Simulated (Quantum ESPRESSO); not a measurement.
# CaO (Lime): converging a phonon run, part 4 of 4

Aim: how the phonons of CaO (Lime) move with one setting, and at what cost.

Quantum ESPRESSO 7.5; DFT LDA, scalar-relativistic, plane waves, PseudoDojo norm-conserving pseudopotentials.

So far. Step 18 (Linear response at Γ, k mesh 14×14×14): The highest optical mode without the LO-TO term lies at 290.9 cm⁻¹, +0.0 from the run before. The relaxed cell has a = 4.704 Å (conventional setting).

**19. Ground state, k mesh 16×16×16**

Input file scf.in:

```
&CONTROL
  calculation = 'scf'
  prefix      = 'x'
  outdir      = './tmp'
  pseudo_dir  = './pseudo'
  tprnfor     = .true.
  tstress     = .true.
/
&SYSTEM
  ibrav       = 2
  celldm(1)   = 8.8895108
  nat         = 2
  ntyp        = 2
  ecutwfc     = 92.0
  occupations = 'fixed'
  nbnd        = 10
/
&ELECTRONS
  conv_thr         = 1.0d-12
  mixing_beta      = 0.7
  electron_maxstep = 100
/
ATOMIC_SPECIES
 Ca     40.0780  Ca.upf
 O      15.9990  O.upf
ATOMIC_POSITIONS crystal
 Ca     0.000000000   0.000000000   0.000000000
 O      0.500000000   0.500000000   0.500000000
K_POINTS automatic
 16 16 16 0 0 0
```

Started as:

```console
> OMP_NUM_THREADS=1 mpirun -n 4 pw.x -nk 4 -in scf.in > scf.out
```

Log:

```text
[banners, grids, parts of the stress and lines that vanish by symmetry left out]
[banner, memory and clock lines left out]
Program PWSCF v.7.5

[...]
kinetic-energy cutoff     =      92.0000  Ry
     charge density cutoff     =     368.0000  Ry
     scf convergence threshold =      1.0E-12
[...]
Exchange-correlation= SLA  PW   NOGX NOGC
                           (   1   4   0   0   0   0   0)
[...]
48 Sym. Ops., with inversion, found
[...]
number of k points=   145
[...]
End of self-consistent calculation
[...]
highest occupied, lowest unoccupied level (ev):     8.1262   11.5807
!    total energy              =    -110.66730328 Ry
[...]
convergence has been achieved in  22 iterations
[...]
atom    1 type  1   force =     0.00000000   -0.00000000    0.00000000
     atom    2 type  2   force =    -0.00000000   -0.00000000   -0.00000000
     Total force =     0.000000     Total SCF correction =     0.000000
[...]
total   stress  (Ry/bohr**3)                   (kbar)     P=       -0.01
[...]
XML data file, charge density, pseudopotentials, collected wavefunctions
```

It took 37 s on 4 MPI ranks of Arm Neoverse V1, shared host; 2.4 min of CPU time.

**20. Linear response at Γ, k mesh 16×16×16**

It starts from a fresh copy of the ground state of step 19.

Input file ph.in:

```
phonons
&INPUTPH
  prefix = 'x'
  outdir = './tmp'
  fildyn = 's.dyn'
  tr2_ph = 1.0d-18
  epsil  = .true.
/
0.000000000000 0.000000000000 0.000000000000
```

Started as:

```console
> OMP_NUM_THREADS=1 mpirun -n 4 ph.x -nk 4 -in ph.in > ph.out
```

Log:

```text
[banners, grids, parts of the stress and lines that vanish by symmetry left out]
[banner, memory and clock lines left out]
Program PHONON v.7.5

[...]
Exchange-correlation= PW
                           (   1   4   0   0   0   0   0)
[...]
kinetic-energy cut-off    =      92.0000  Ry
     charge density cut-off    =     368.0000  Ry
     convergence threshold     =      1.0E-18
[...]
Exchange-correlation= PW
                           (   1   4   0   0   0   0   0)
[...]
q = (   0.0000000   0.0000000   0.0000000 )
     49 Sym.Ops. (with q -> -q+G )
     G cutoff =  736.6205  (  20875 G-vectors)     FFT grid: ( 40, 40, 40)
     number of k points=   145
[...]
Mode symmetry, O_h (m-3m)  point group:
[...]
Dielectric constant
[...]
End of electric fields calculation
          Dielectric constant in cartesian axis
          (       3.868453371      -0.000000000      -0.000000000 )
[...]
Ey  (        0.00000        2.37823       -0.00000 )
      Ez  (       -0.00000       -0.00000        2.37823 )
           atom    2  O     Mean Z*:       -2.37817
      Ex  (       -2.37817       -0.00000       -0.00000 )
      Ey  (       -0.00000       -2.37817        0.00000 )
      Ez  (       -0.00000        0.00000       -2.37817 )
          Effective charges Sum: Mean:        0.00006
[...]
Effective charges (d Force / dE) in cartesian axis with asr applied:
           atom    1  Ca    Mean Z*:        2.37820
[...]
atom    2  O     Mean Z*:       -2.37820
[...]
q = (    0.000000000   0.000000000   0.000000000 )
[...]
freq (    1) =       0.033423 [THz] =       1.114858 [cm-1]
     freq (    2) =       0.033423 [THz] =       1.114858 [cm-1]
     freq (    3) =       0.033423 [THz] =       1.114858 [cm-1]
     freq (    4) =       8.721297 [THz] =     290.911147 [cm-1]
     freq (    5) =       8.721297 [THz] =     290.911147 [cm-1]
     freq (    6) =       8.721297 [THz] =     290.911147 [cm-1]
[...]
Mode symmetry, O_h (m-3m)  point group:
     freq (   1-   3) =          1.1  [cm-1]   --> T_1u G_15  G_4- I
     freq (   4-   6) =        290.9  [cm-1]   --> T_1u G_15  G_4- I
```

The job ended after 6.5 min (4 MPI ranks; 26 min of CPU time).

The highest optical mode without the LO-TO term lies at 290.9 cm⁻¹, +0.0 from the run before.

**21. The series together: k divisions**

No sum rule. Series, by row:

```tsv
k divisions (longest)	mode 1 (cm⁻¹)	mode 2 (cm⁻¹)	mode 3 (cm⁻¹)	mode 4 (cm⁻¹)	mode 5 (cm⁻¹)	mode 6 (cm⁻¹)	mean ε∞	pressure (GPa)	CPU time (s)
4	-2.2	-2.2	-2.2	284.9	284.9	284.9	4.029	0.06	109
6	1	1	1	290.6	290.6	290.6	3.884	0	202.4
8	-0.76	-0.76	-0.76	290.9	290.9	290.9	3.869	0	369.5
10	-0.99	-0.99	-0.99	290.9	290.9	290.9	3.868	0	560.6
12	1.25	1.25	1.25	290.9	290.9	290.9	3.868	0	844.8
14	1.04	1.04	1.04	290.9	290.9	290.9	3.868	0	1198
16	1.11	1.11	1.11	290.9	290.9	290.9	3.868	0	1697
```

Shifts of the modes along the series. Frequency less that of the tightest run, optical mode 1 against k divisions:

```tsv
k divisions	frequency less that of the tightest run, optical mode 1 (cm⁻¹)
4.00	-6.05
6.00	-0.32
8.00	-0.03
10.00	-0.02
12.00	0
14.00	0
16.00	0
```

The optical modes lie up to 6.1 cm⁻¹ from the reference run of the series, and 0.00 cm⁻¹ in the run next to it. These are the frequencies of ph.x before the sum rule.

**22. Outcome**

- space group after relaxation: Fm-3m
- volume per atom: 13.0 Å³
- gap on the k-mesh: 3.45 eV
- highest optical zone-centre mode (no LO-TO term): 290.9 cm⁻¹
- highest mode moved by the LO-TO term: 571.3 cm⁻¹
- mean high-frequency dielectric constant: 3.87
- largest Born charge in size (third of the trace): 2.38 e
- mean static dielectric constant: 14.9
- imaginary optical modes at the zone centre (no q mesh in this session): none
- shift between the two tightest values of k divisions: 0 cm⁻¹

The step to the tightest k divisions moves no mode (acoustic ones at Γ apart) by more than 0.05 cm⁻¹, and from k divisions 6 on these modes hold within 1 cm⁻¹ of the tightest run. Over the series in k divisions the highest listed mode runs from 284.9 to 290.9 cm⁻¹ and the CPU time spans a factor of 16. At the LDA level the optical modes of CaO (Lime) at the zone centre (no LO-TO term) lie at 291 cm⁻¹. Along the directions run, the highest mode that the macroscopic field moves lies at 571 cm⁻¹. Lattice motion raises the mean dielectric constant from 3.869 to 14.93. The Born charge of Ca is 2.379 e against a formal charge of +2, somewhat above it. The Lyddane-Sachs-Teller relation holds: (ωLO/ωTO)² is 3.86 and ε₀/ε∞ is 3.86. These are harmonic frequencies at zero temperature: anharmonic shifts and linewidths and thermal expansion are left out.

[Host names and launcher messages were left out of these logs when they were recorded.]

[Logs are printed without paths, hosts, clocks, repeated set-up lines and the standing remarks that a program may print on its own settings, such as how far it seeks lower states.]

[Hosts, paths, dates, database ids (printed as entryN), source tags and the programs' standing remarks are cut or masked in the printed files.]
